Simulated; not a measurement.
# ThTi2O6 (C2/m): the host for defect calculations, part 3 of 4

Aim: the runs on the perfect crystal ThTi2O6 (C2/m) that a defect calculation needs first.

Plane-wave PAW DFPT, PBEsol; dielectric tensors, Born charges and zone-centre modes of the host; PAW set soft_1 (the session's first sound run).

So far. Step 2 (Dielectric tensors of the host): The principal values of the electronic dielectric tensor are 5.17, 5.68 and 5.77. The principal values of the static dielectric tensor are 19.78, 32.53 and 40.35.

## (4) Defect free supercell relaxed from displaced atoms

This step: plane-wave PAW DFT, PBEsol; relaxation of the defect-free supercell from random displacements, a test of the host's stability; PAW set soft_1.

File pristine.rattled/input.yaml:

```yaml
crystal:
  lattice:
    - [0.0, -7.6176401822, 0.0]
    - [-9.8532487119, -3.8088200911, 0.0369701022]
    - [-2.9385627558, -3.8088200911, -12.1679260366]
  atoms:
    - { symbol: Th, position: [0.0, 0.0, 0.0] }
    - { symbol: Ti, position: [0.0884070368, 0.1265258802, 0.1966600462] }
    - { symbol: Ti, position: [0.4115929632, 0.3734741198, 0.3033399538] }
    - { symbol: O, position: [0.362013406, 0.0748816079, 0.20109158] }
    - { symbol: O, position: [0.137986594, 0.4251183921, 0.29890842] }
    - { symbol: O, position: [0.1725507014, 0.1018514893, 0.053047108] }
    - { symbol: O, position: [0.4876244978, 0.1802391198, 0.3445118846] }
    - { symbol: O, position: [0.0123755022, 0.3197608802, 0.1554881154] }
    - { symbol: O, position: [0.3274492986, 0.3981485107, 0.446952892] }
    - { symbol: Th, position: [0.0, 0.0, 0.5] }
    - { symbol: Ti, position: [0.0884070368, 0.1265258802, 0.6966600462] }
    - { symbol: Ti, position: [0.4115929632, 0.3734741198, 0.8033399538] }
    - { symbol: O, position: [0.362013406, 0.0748816079, 0.70109158] }
    - { symbol: O, position: [0.137986594, 0.4251183921, 0.79890842] }
    - { symbol: O, position: [0.1725507014, 0.1018514893, 0.553047108] }
    - { symbol: O, position: [0.4876244978, 0.1802391198, 0.8445118845] }
    - { symbol: O, position: [0.0123755022, 0.3197608802, 0.6554881154] }
    - { symbol: O, position: [0.3274492986, 0.3981485107, 0.946952892] }
    - { symbol: Th, position: [0.0, 0.5, 0.0] }
    - { symbol: Ti, position: [0.0884070368, 0.6265258802, 0.1966600462] }
    - { symbol: Ti, position: [0.4115929632, 0.8734741198, 0.3033399538] }
    - { symbol: O, position: [0.362013406, 0.5748816079, 0.20109158] }
    - { symbol: O, position: [0.137986594, 0.9251183921, 0.29890842] }
    - { symbol: O, position: [0.1725507014, 0.6018514893, 0.053047108] }
    - { symbol: O, position: [0.4876244978, 0.6802391198, 0.3445118846] }
    - { symbol: O, position: [0.0123755022, 0.8197608802, 0.1554881154] }
    - { symbol: O, position: [0.3274492986, 0.8981485107, 0.446952892] }
    - { symbol: Th, position: [0.0, 0.5, 0.5] }
    - { symbol: Ti, position: [0.0884070368, 0.6265258802, 0.6966600462] }
    - { symbol: Ti, position: [0.4115929632, 0.8734741198, 0.8033399538] }
    - { symbol: O, position: [0.362013406, 0.5748816079, 0.70109158] }
    - { symbol: O, position: [0.137986594, 0.9251183921, 0.79890842] }
    - { symbol: O, position: [0.1725507014, 0.6018514893, 0.553047108] }
    - { symbol: O, position: [0.4876244978, 0.6802391198, 0.8445118845] }
    - { symbol: O, position: [0.0123755022, 0.8197608802, 0.6554881154] }
    - { symbol: O, position: [0.3274492986, 0.8981485107, 0.946952892] }
    - { symbol: Th, position: [0.5, 0.0, 0.0] }
    - { symbol: Ti, position: [0.5884070368, 0.1265258802, 0.1966600462] }
    - { symbol: Ti, position: [0.9115929632, 0.3734741198, 0.3033399538] }
    - { symbol: O, position: [0.862013406, 0.0748816079, 0.20109158] }
    - { symbol: O, position: [0.637986594, 0.4251183921, 0.29890842] }
    - { symbol: O, position: [0.6725507014, 0.1018514893, 0.053047108] }
    - { symbol: O, position: [0.9876244978, 0.1802391198, 0.3445118846] }
    - { symbol: O, position: [0.5123755022, 0.3197608802, 0.1554881154] }
    - { symbol: O, position: [0.8274492986, 0.3981485107, 0.446952892] }
    - { symbol: Th, position: [0.5, 0.0, 0.5] }
    - { symbol: Ti, position: [0.5884070368, 0.1265258802, 0.6966600462] }
    - { symbol: Ti, position: [0.9115929632, 0.3734741198, 0.8033399538] }
    - { symbol: O, position: [0.862013406, 0.0748816079, 0.70109158] }
    - { symbol: O, position: [0.637986594, 0.4251183921, 0.79890842] }
    - { symbol: O, position: [0.6725507014, 0.1018514893, 0.553047108] }
    - { symbol: O, position: [0.9876244978, 0.1802391198, 0.8445118845] }
    - { symbol: O, position: [0.5123755022, 0.3197608802, 0.6554881154] }
    - { symbol: O, position: [0.8274492986, 0.3981485107, 0.946952892] }
    - { symbol: Th, position: [0.5, 0.5, 0.0] }
    - { symbol: Ti, position: [0.5884070368, 0.6265258802, 0.1966600462] }
    - { symbol: Ti, position: [0.9115929632, 0.8734741198, 0.3033399538] }
    - { symbol: O, position: [0.862013406, 0.5748816079, 0.20109158] }
    - { symbol: O, position: [0.637986594, 0.9251183921, 0.29890842] }
    - { symbol: O, position: [0.6725507014, 0.6018514893, 0.053047108] }
    - { symbol: O, position: [0.9876244978, 0.6802391198, 0.3445118846] }
    - { symbol: O, position: [0.5123755022, 0.8197608802, 0.1554881154] }
    - { symbol: O, position: [0.8274492986, 0.8981485107, 0.446952892] }
    - { symbol: Th, position: [0.5, 0.5, 0.5] }
    - { symbol: Ti, position: [0.5884070368, 0.6265258802, 0.6966600462] }
    - { symbol: Ti, position: [0.9115929632, 0.8734741198, 0.8033399538] }
    - { symbol: O, position: [0.862013406, 0.5748816079, 0.70109158] }
    - { symbol: O, position: [0.637986594, 0.9251183921, 0.79890842] }
    - { symbol: O, position: [0.6725507014, 0.6018514893, 0.553047108] }
    - { symbol: O, position: [0.9876244978, 0.6802391198, 0.8445118845] }
    - { symbol: O, position: [0.5123755022, 0.8197608802, 0.6554881154] }
    - { symbol: O, position: [0.8274492986, 0.8981485107, 0.946952892] }
basis:
  ecutwfc: 420
  xc_grid: 2
hamiltonian:
  xc: pbesol
  pseudopotentials: { kind: paw, paw: { folder: soft_1 }, xc_functional: pbe }
kpoints:
  mp_grid: { grid: [1, 1, 1] }
scf:
  occupations: { method: fermi_dirac, width: 0.01 }
  max_iter: 100
  lower_state_search: "off"
output:
  forces: true
relax:
  f_tol: 0.015
  max_steps: 120
  random_displacement: { amplitude: 0.06, seed: 7899 }
checkpoint:
  write: "../pristine.rattled.run"
  compress: false
  write_wavefunctions: false
  write_every: 100000
```

Run with:

```sh
$ dft run input.yaml --threads 4 --pin off --max-ram 17899MiB --backend cpu --events-out ev --progress --plain --runs-dir out
```

Numbers of over 12 decimals in the logs are rounded to 6 here.

The program printed:

```text
[...]
Crystal: 72 atoms, lattice volume = 914.134 Å³
Basis set: ecut = 420 eV, 17877 PW (Γ), exchange–correlation on 108×144×180 points (8 copies of the dense FFT grid, shifted against one another)
Bands: 360, of which v1, the nominal top of the filled ones, is band 288 counted from 1 (287 counted from 0)
Symmetry: 1 space group operations
k-points: 1
[...]
SCF iter   1: F=—  HF=-171123.627222 eV  |F-HF|=—  |Δ(HF+E_count)|=         —  Δρ=5.23e-2  dr2=3.28e1  ethr=3.10e-3  ⟨swp⟩=5.0  Hψ=1222  notcnv=0  defer=12
[...]
SCF iter   9: F=-171117.011499 eV  HF=-171117.011498 eV  |F-HF|=1.57e-7  |Δ(HF+E_count)|=   8.41e-6  Δρ=1.62e-5  dr2=2.20e-6  ethr=9.77e-10  ⟨swp⟩=4.0  Hψ=1096  notcnv=0
SCF 1 converged in 9 iterations: F = -171117.011499 eV  dr2 = 2.20e-6
[...]
relax step   1: F+E_penalty+E_count = -171117.01149864 eV  Δ(F+E_penalty+E_count) = +0.000e0 eV  max|allowed force component| = 2.756e0 eV/Å  Δτ_max = 0.0000 Å  (9 SCF iters, dr2 threshold 5.63e-6 eV, accepted)
[...]
relax step   2: F+E_penalty+E_count = -171117.95336492 eV  Δ(F+E_penalty+E_count) = -9.419e-1 eV  max|allowed force component| = 3.693e0 eV/Å  Δτ_max = 0.1948 Å  (8 SCF iters, dr2 threshold 1.00e-4 eV, accepted)
relax step   3: F+E_penalty+E_count = -171119.08000140 eV  Δ(F+E_penalty+E_count) = -1.127e0 eV  max|allowed force component| = 8.438e-2 eV/Å  Δτ_max = 0.1509 Å  (7 SCF iters, dr2 threshold 1.00e-4 eV, accepted)
relax step   4: F+E_penalty+E_count = -171119.09538715 eV  Δ(F+E_penalty+E_count) = -1.539e-2 eV  max|allowed force component| = 9.876e-3 eV/Å  Δτ_max = 0.0413 Å  (8 SCF iters, dr2 threshold 4.45e-7 eV, accepted)
iter 1 solved again at ethr=6.00e-11 eV; its pass at ethr=3.10e-3 eV (dr2=3.45e-7 eV) is discarded
[...]
SCF iter   3: F=-171119.095387 eV  HF=-171119.095387 eV  |F-HF|=4.74e-8  |Δ(HF+E_count)|=   1.14e-8  Δρ=1.85e-6  dr2=4.78e-8  ethr=1.74e-11  ⟨swp⟩=3.0  Hψ=914  notcnv=0
SCF 5 converged in 3 iterations: F = -171119.095387 eV  dr2 = 4.78e-8
relax step   5: F+E_penalty+E_count = -171119.09538728 eV  Δ(F+E_penalty+E_count) = -1.302e-7 eV  max|allowed force component| = 9.902e-3 eV/Å  Δτ_max = 0.0000 Å  (3 SCF iters, accepted)
SCF converged after 3 iterations
Free energy (F): -171119.095387 eV
[...]
Internal energy: -171119.095387 eV  (E = F + TS)
E sigma→0 (E₀):  -171119.095387 eV
Fermi energy:    9.951661 eV
[...]
--- Forces (eV/Å), atoms counted from 1 ---
  atom   1  Th    -0.00053288    -0.00014776    -0.00127671
  atom   2  Ti     0.00374886    -0.00242486    -0.00454408
  atom   3  Ti    -0.00864089    -0.00082809     0.00130708
  atom   4  O     -0.00615566    -0.00203886     0.00630177
  atom   5  O      0.00905146     0.00222569    -0.00571209
  atom   6  O      0.00110431    -0.00073102     0.00990245
  atom   7  O     -0.00007265     0.00196568    -0.00346353
  atom   8  O      0.00190538     0.00003421     0.00302965
  atom   9  O      0.00086620    -0.00104210    -0.00382496
  atom  10  Th     0.00176544    -0.00274728    -0.00015256
  atom  11  Ti     0.00543713    -0.00295251    -0.00126071
  atom  12  Ti    -0.00304615     0.00290009     0.00543523
  atom  13  O     -0.00604314    -0.00105373     0.00375714
  atom  14  O      0.00464349     0.00117733    -0.00261178
  atom  15  O      0.00297832     0.00079541     0.00712376
  atom  16  O     -0.00291604     0.00508832    -0.00536753
  atom  17  O      0.00340361     0.00206316     0.00327263
  atom  18  O      0.00109432     0.00010794    -0.00636319
  atom  19  Th     0.00049309    -0.00141329     0.00012024
  atom  20  Ti     0.00441324     0.00242010     0.00137184
  atom  21  Ti    -0.00184417    -0.00311378    -0.00359360
  atom  22  O     -0.00523950     0.00088495     0.00437627
  atom  23  O      0.00686430    -0.00367390    -0.00668788
  atom  24  O      0.00183510    -0.00034168     0.00539548
  atom  25  O     -0.00362739    -0.00419236    -0.00001940
  atom  26  O      0.00083015     0.00175538     0.00515308
  atom  27  O     -0.00089245    -0.00120665    -0.00493643
  atom  28  Th    -0.00073262    -0.00043953    -0.00106277
  atom  29  Ti     0.00673729     0.00133904    -0.00203449
  atom  30  Ti    -0.00244362     0.00294798     0.00360071
  atom  31  O     -0.00612727     0.00117476     0.00403148
  atom  32  O      0.00610362     0.00082887    -0.00578290
  atom  33  O     -0.00000374     0.00211308     0.00735135
  atom  34  O     -0.00504737    -0.00361962    -0.00322653
  atom  35  O     -0.00011456     0.00326478     0.00371512
  atom  36  O     -0.00066220    -0.00184490    -0.00517509
  atom  37  Th    -0.00278035    -0.00182500    -0.00181332
  atom  38  Ti     0.00213529     0.00027252    -0.00260830
  atom  39  Ti    -0.00882566     0.00393597     0.00088968
  atom  40  O     -0.00458035    -0.00246481     0.00415366
[...]
atom  61  O     -0.00451583    -0.00241888    -0.00321823
  atom  62  O      0.00075648     0.00423466     0.00575668
  atom  63  O     -0.00028152     0.00083868    -0.00661880
  atom  64  Th    -0.00107116     0.00068238    -0.00069154
  atom  65  Ti     0.00713489    -0.00203267     0.00034179
  atom  66  Ti    -0.00225326     0.00092537    -0.00181792
  atom  67  O     -0.00501182    -0.00173672     0.00551198
  atom  68  O      0.00261627     0.00037106    -0.00406976
  atom  69  O     -0.00034068     0.00015714     0.00552147
  atom  70  O     -0.00330416    -0.00100461    -0.00282236
  atom  71  O     -0.00110548     0.00213557     0.00287912
  atom  72  O     -0.00217067    -0.00004918    -0.00727476
  max |Σ_I F_I| component: 7.65e-6 eV/Å
--- Relaxed structure (5 steps of the walk, 5 accepted, 0 SCFs on fresh bases) ---
  F+E_penalty+E_count = -171119.09538728 eV   max|allowed force component| = 9.902e-3 eV/Å
  atoms:
    - { symbol: Th, position: [-0.000250, -0.000101, -0.000204] }
    - { symbol: Ti, position: [0.087773, 0.127345, 0.195881] }
    - { symbol: Ti, position: [0.411777, 0.372566, 0.303590] }
    - { symbol: O, position: [0.362391, 0.074418, 0.199804] }
    - { symbol: O, position: [0.137071, 0.425531, 0.299783] }
    - { symbol: O, position: [0.172108, 0.102405, 0.052678] }
    - { symbol: O, position: [0.488239, 0.179458, 0.344058] }
    - { symbol: O, position: [0.011349, 0.320500, 0.155464] }
    - { symbol: O, position: [0.327447, 0.397444, 0.446839] }
    - { symbol: Th, position: [-0.000387, 0.000151, 0.499884] }
    - { symbol: Ti, position: [0.087831, 0.127400, 0.695948] }
    - { symbol: Ti, position: [0.411827, 0.372569, 0.803714] }
    - { symbol: O, position: [0.362483, 0.074439, 0.699844] }
    - { symbol: O, position: [0.136983, 0.425473, 0.799965] }
    - { symbol: O, position: [0.172166, 0.102647, 0.552683] }
    - { symbol: O, position: [0.488774, 0.179395, 0.844087] }
    - { symbol: O, position: [0.011517, 0.320548, 0.655566] }
    - { symbol: O, position: [0.327423, 0.397519, 0.946919] }
    - { symbol: Th, position: [-0.000342, 0.500057, -0.000209] }
    - { symbol: Ti, position: [0.088309, 0.627346, 0.195974] }
    - { symbol: Ti, position: [0.411003, 0.872634, 0.303631] }
    - { symbol: O, position: [0.362666, 0.574446, 0.199664] }
    - { symbol: O, position: [0.136853, 0.925507, 0.299720] }
    - { symbol: O, position: [0.171883, 0.602654, 0.052680] }
    - { symbol: O, position: [0.486915, 0.679441, 0.344104] }
    - { symbol: O, position: [0.012088, 0.820499, 0.155563] }
    - { symbol: O, position: [0.327278, 0.897503, 0.446890] }
    - { symbol: Th, position: [-0.000239, 0.499919, 0.499808] }
    - { symbol: Ti, position: [0.088187, 0.627302, 0.695972] }
    - { symbol: Ti, position: [0.411470, 0.872567, 0.803608] }
    - { symbol: O, position: [0.362632, 0.574367, 0.699774] }
    - { symbol: O, position: [0.136964, 0.925570, 0.799786] }
    - { symbol: O, position: [0.172091, 0.602352, 0.552761] }
    - { symbol: O, position: [0.487398, 0.679411, 0.844035] }
    - { symbol: O, position: [0.012170, 0.820459, 0.655462] }
    - { symbol: O, position: [0.327502, 0.897299, 0.946899] }
    - { symbol: Th, position: [0.499896, -0.000193, -0.000281] }
    - { symbol: Ti, position: [0.587784, 0.127341, 0.195932] }
    - { symbol: Ti, position: [0.911811, 0.372520, 0.303606] }
    - { symbol: O, position: [0.862425, 0.074410, 0.199703] }
    - { symbol: O, position: [0.637043, 0.425532, 0.299854] }
    - { symbol: O, position: [0.671984, 0.102354, 0.052731] }
    - { symbol: O, position: [0.988193, 0.179398, 0.344035] }
    - { symbol: O, position: [0.511464, 0.320498, 0.155470] }
    - { symbol: O, position: [0.827570, 0.397313, 0.446893] }
    - { symbol: Th, position: [0.499849, -0.000105, 0.499694] }
    - { symbol: Ti, position: [0.587709, 0.127388, 0.695950] }
    - { symbol: Ti, position: [0.911746, 0.372580, 0.803689] }
    - { symbol: O, position: [0.862651, 0.074400, 0.699561] }
    - { symbol: O, position: [0.637016, 0.425521, 0.799836] }
    - { symbol: O, position: [0.671867, 0.102561, 0.552688] }
    - { symbol: O, position: [0.987930, 0.179439, 0.844128] }
    - { symbol: O, position: [0.510981, 0.320517, 0.655534] }
    - { symbol: O, position: [0.827305, 0.397559, 0.946930] }
    - { symbol: Th, position: [0.499632, 0.500120, -0.000171] }
    - { symbol: Ti, position: [0.588354, 0.627401, 0.195960] }
    - { symbol: Ti, position: [0.911148, 0.872536, 0.303672] }
    - { symbol: O, position: [0.862644, 0.574381, 0.199706] }
    - { symbol: O, position: [0.636764, 0.925553, 0.299992] }
    - { symbol: O, position: [0.671909, 0.602733, 0.052649] }
    - { symbol: O, position: [0.987219, 0.679376, 0.344105] }
    - { symbol: O, position: [0.512586, 0.820543, 0.155556] }
    - { symbol: O, position: [0.827631, 0.897443, 0.446913] }
    - { symbol: Th, position: [0.499788, 0.499887, 0.499753] }
    - { symbol: Ti, position: [0.588110, 0.627356, 0.695940] }
    - { symbol: Ti, position: [0.911551, 0.872593, 0.803524] }
    - { symbol: O, position: [0.862556, 0.574431, 0.699786] }
    - { symbol: O, position: [0.636976, 0.925469, 0.799843] }
    - { symbol: O, position: [0.672022, 0.602444, 0.552689] }
    - { symbol: O, position: [0.987632, 0.679442, 0.844043] }
    - { symbol: O, position: [0.512065, 0.820509, 0.655474] }
    - { symbol: O, position: [0.827623, 0.897371, 0.946808] }
```

It took 32 s on 4 threads of Arm Neoverse V2, shared host; peak memory 1.3 GiB.

Step by step:

| step | energy less that of the first step (eV) | largest force component (eV/Å) |
| --- | --- | --- |
| 1 | 0.0000 | 2.7561 |
| 2 | -0.9419 | 3.6929 |
| 3 | -2.0685 | 0.0844 |
| 4 | -2.0839 | 0.0099 |
| 5 | -2.0839 | 0.0099 |

The atoms that moved most (Å, from the sites as typed, ahead of the random displacement, the mean shift of all atoms taken out):

| atom | dx | dy | dz | length |
| --- | --- | --- | --- | --- |
| O49 | 0.008 | 0.000 | 0.016 | 0.018 |
| O59 | -0.008 | 0.001 | -0.016 | 0.018 |
| O14 | -0.008 | 0.000 | -0.015 | 0.017 |
| O22 | 0.008 | -0.001 | 0.015 | 0.017 |
| O58 | 0.008 | 0.000 | 0.014 | 0.016 |
| O40 | 0.008 | 0.001 | 0.014 | 0.016 |
| O41 | -0.008 | -0.001 | -0.014 | 0.016 |
| O50 | -0.008 | 0.000 | -0.014 | 0.016 |

The relaxation ends 29 meV an atom lower than the displaced start, with a largest force component of 0.0099 eV/Å.

## (5) Host on a dense mesh

This step: plane-wave PAW DFT, PBEsol; single point of the defect-free host, a test of the k-point sampling; PAW set soft_1.

System of this step: ThTi2O6 (C2/m). It takes space group C2/m (No. 12, monoclinic). The conventional cell has a = 9.853 Å, b = 3.809 Å, c = 7.014 Å, α = 90.00°, β = 119.75°, γ = 90.00°. Nearest to Th lie 8 O at 2.31 to 2.78 Å. Nearest to Ti lie 6 O at 1.85 to 2.10 Å. O has 3 Ti at 1.97 to 2.10 Å and 1 Th at 2.78 Å nearest. Nearest to O lie 1 Ti at 1.87 Å and 2 Th at 2.32 Å. Nearest to O lie 2 Ti at 1.85 to 2.04 Å and 1 Th at 2.31 Å. Farther neighbours and most contacts between anions are not listed.

File dense/input.yaml:

```yaml
crystal:
  lattice:
    - [4.9266243559, -1.9044100456, -0.0184850511]
    - [4.9266243559, 1.9044100456, -0.0184850511]
    - [-3.457342978, 0.0, 6.1024480694]
  atoms:
    - { symbol: Th, position: [0.0, 0.0, 0.0] }
    - { symbol: Ti, position: [0.1768140735, 0.1768140735, 0.6066799075] }
    - { symbol: Ti, position: [0.8231859265, 0.8231859265, 0.3933200925] }
    - { symbol: O, position: [0.7240268121, 0.7240268121, 0.59781684] }
    - { symbol: O, position: [0.2759731879, 0.2759731879, 0.40218316] }
    - { symbol: O, position: [0.3451014027, 0.3451014027, 0.8939057841] }
    - { symbol: O, position: [0.9752489957, 0.9752489957, 0.3109762309] }
    - { symbol: O, position: [0.0247510043, 0.0247510043, 0.6890237691] }
    - { symbol: O, position: [0.6548985973, 0.6548985973, 0.1060942159] }
basis:
  ecutwfc: 420
  xc_grid: 2
hamiltonian:
  xc: pbesol
  pseudopotentials: { kind: paw, paw: { folder: soft_1 }, xc_functional: pbe }
kpoints:
  mp_grid: { grid: [8, 8, 5] }
scf:
  occupations: { method: fermi_dirac, width: 0.01 }
  max_iter: 100
  lower_state_search: "off"
checkpoint:
  write: "../dense.run"
  compress: false
  write_wavefunctions: false
  write_every: 100000
```

The program printed:

```text
[...]
Crystal: 9 atoms, lattice volume = 114.267 Å³
Basis set: ecut = 420 eV, 2233 PW (Γ), exchange–correlation on 72×72×96 points (8 copies of the dense FFT grid, shifted against one another)
Bands: 45, of which v1, the nominal top of the filled ones, is band 36 counted from 1 (35 counted from 0)
Symmetry: 4 space group operations
[...]
k-points: 93 of 320
[...]
SCF iter   1: F=—  HF=-21390.584010 eV  |F-HF|=—  |Δ(HF+E_count)|=         —  Δρ=5.17e-2  dr2=3.98e0  ethr=3.10e-3  ⟨swp⟩=5.2  Hψ=14842  notcnv=0
[...]
SCF iter   5: F=—  HF=-21389.812913 eV  |F-HF|=—  |Δ(HF+E_count)|=   6.06e-3  Δρ=8.91e-4  dr2=1.06e-3  ethr=2.64e-5  ⟨swp⟩=2.0  Hψ=6276  notcnv=0  defer=40
automatic band count: iteration 5 solves 42 bands in place of 45: the levels show a gap, and the empty bands left out lie too high to hold charge; the band table lists the bands solved (type scf.n_extra_bands for more)
SCF iter   6: F=—  HF=-21389.813925 eV  |F-HF|=—  |Δ(HF+E_count)|=   1.01e-3  Δρ=4.24e-4  dr2=1.66e-4  ethr=1.47e-6  ⟨swp⟩=2.0  Hψ=6767  notcnv=0  defer=58
[...]
SCF iter  10: F=-21389.813996 eV  HF=-21389.813996 eV  |F-HF|=2.12e-9  |Δ(HF+E_count)|=   8.44e-8  Δρ=3.73e-6  dr2=1.62e-8  ethr=1.39e-10  ⟨swp⟩=2.0  Hψ=7551  notcnv=0
SCF 1 converged in 10 iterations: F = -21389.813996 eV  dr2 = 1.62e-8
[...]
SCF converged after 10 iterations
Free energy (F): -21389.813996 eV
[...]
Internal energy: -21389.813996 eV  (E = F + TS)
E sigma→0 (E₀):  -21389.813996 eV
Fermi energy:    9.977000 eV
[...]
```

It took 6 s on 4 threads; peak memory 0.7 GiB; 23 s of CPU time.

[end of part 3 of 4]

[Logs are printed without paths, hosts, clocks, repeated set-up lines and the standing remarks that a program may print on its own settings, such as how far it seeks lower states.]

[Hosts, paths, dates, database ids (printed as entryN), source tags and the programs' standing remarks are cut or masked in the printed files.]

[Runs of the host that timed out are not shown.]

[For some hosts the program warned that the k-mesh of the response run may be too coarse for force constants and the static dielectric constant; such warnings are not always shown.]
